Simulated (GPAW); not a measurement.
MgTe (Fm-3m), treated twice.

It takes space group Fm-3m (No. 225, cubic). Conventional cell: a = 5.945 Å, b = 5.945 Å, c = 5.945 Å, α = 90.00°, β = 90.00°, γ = 90.00°. Mg has 6 Te at 2.97 Å nearest. Te has 6 Mg at 2.97 Å nearest. Farther neighbours and most contacts between anions are not listed.

```
Mg Te
1.0
     0.00000    2.97240    2.97240
     2.97240    0.00000    2.97240
     2.97240    2.97240    0.00000
Mg Te
1 1
Direct
  0.00000 0.00000 0.00000
  0.50000 0.50000 0.50000
```

The cell and positions are those that the Materials Project relaxed with its own functionals (PBE, PBE+U or r2SCAN), kept fixed. This is not the form that MgTe usually takes at ambient conditions. Spin-orbit coupling is left out unless a run names it.

The first (GPAW, G0W0 on LDA, PAW, 4×4×4 mesh, 219 bands, screening to 150 eV, Godby-Needs plasmon pole) moved the gap on the mesh from 0.36 eV to 1.13 eV.

Question: What gap does the second give (GPAW, G0W0 on LDA, extrapolated in the cutoff, PAW, 4×4×4 mesh, screening to 250 eV, Godby-Needs plasmon pole)?

1.24 eV, that is +0.10 eV from the first. 

These stock PAW sets were not made for GW; the filled d or f shell of Te lies in the frozen core, which bears on start and correction.

In the G0W0, extrapolated in the cutoff run levels were corrected at 2 k points alone, so a gap called «on the mesh» is the least over those, and an edge elsewhere would be missed.

Measured cost of this study's runs, whether or not they are used above (GPAW, LDA, MgTe, 2 atoms, cutoff 450 eV), all on 4 MPI ranks of Arm Neoverse V1, shared host:

| run | k-mesh | bands | screening cutoff | frequencies | wall time |
| --- | --- | --- | --- | --- | --- |
| SCF | 8×8×8 | – | – | – | 6 s |
| states at fixed density | 4×4×4 | 481 | – | – | 9.1 s |
| G0W0 | 4×4×4 | 219 | 150 eV | plasmon pole | 67 s |
| G0W0 | 4×4×4 | – | 250 eV | plasmon pole | 13 min |

Each time is that of one step. Some steps read the files of earlier runs, which need not all be listed here.

[Paths, hosts, dates, memory and timing lines, banners, echoed tables and standing remarks are left out of the program output.]

[Logs are printed without paths, hosts, clocks, repeated set-up lines and the standing remarks that a program may print on its own settings, such as how far it seeks lower states.]

[Runs of the session that timed out or met a known fault of the program may be left out.]

[Hosts, paths, dates, database ids (printed as entryN), source tags and the programs' standing remarks are cut or masked in the printed files.]
